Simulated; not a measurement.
```json
{"subject": "Lattice dynamics of YHg (Pm-3m)", "lattice_ang": [[3.6659, 0.0, 0.0], [0.0, 3.6659, 0.0], [0.0, 0.0, 3.6659]], "atoms": [["Y", 0.5, 0.5, 0.5], ["Hg", 0.0, 0.0, 0.0]], "method": "DFT PBEsol, scalar-relativistic, plane waves, PAW; PAW set soft_1", "program": "unnamed code", "settings_of_one_run": "cutoff 420 eV, 12×12×12 k-mesh, 4×4×4 q-mesh, Methfessel-Paxton occupations, smearing width 0.2 eV, PAW set soft 1", "cost": "4 runs, 8 min in all on 4 threads of Arm Neoverse V1, shared host (the runs of this entry)", "notes": "With no gap, or one that is small against the smearing, the frequencies hang on the k mesh and the smearing, most of all near Kohn anomalies. The phonon runs are without spin polarisation, although the cell has an odd electron count. Spin-orbit coupling is left out, which can matter for the heavy elements here. The PAW files were made for PBE and serve the other functionals too. These are harmonic frequencies at zero temperature: anharmonic shifts, linewidths and thermal expansion are left out.", "results": {"space_group_after_relaxation_within_0p01_a": "Pm-3m", "volume_per_atom": "24.6 Å³", "electronic_character": "no gap on this mesh", "highest_optical_mode_at_the_zone_centre_no_lo_to_term": "102 cm⁻¹", "lowest_optical_zone_centre_mode": "102 cm⁻¹", "lowest_mode_on_the_q_mesh_acoustic_modes_at_gamma_apart": "26.6 cm⁻¹", "highest_frequency_on_the_path_or_at_a_solved_wavevector": "154 cm⁻¹", "zero_point_energy_per_atom": "15.6 meV", "heat_capacity_at_300_k": "24.5 J/(mol atoms K)", "vibrational_entropy_at_300_k": "51.2 J/(mol atoms K)", "debye_temperature_second_moment": "172 K", "imaginary_modes_on_the_4x4x4_q_mesh": "none"}}
```

[Logs are printed without paths, hosts, clocks, repeated set-up lines and the standing remarks that a program may print on its own settings, such as how far it seeks lower states.]

[Hosts, paths, dates, database ids (printed as entryN), source tags and the programs' standing remarks are cut or masked in the printed files.]
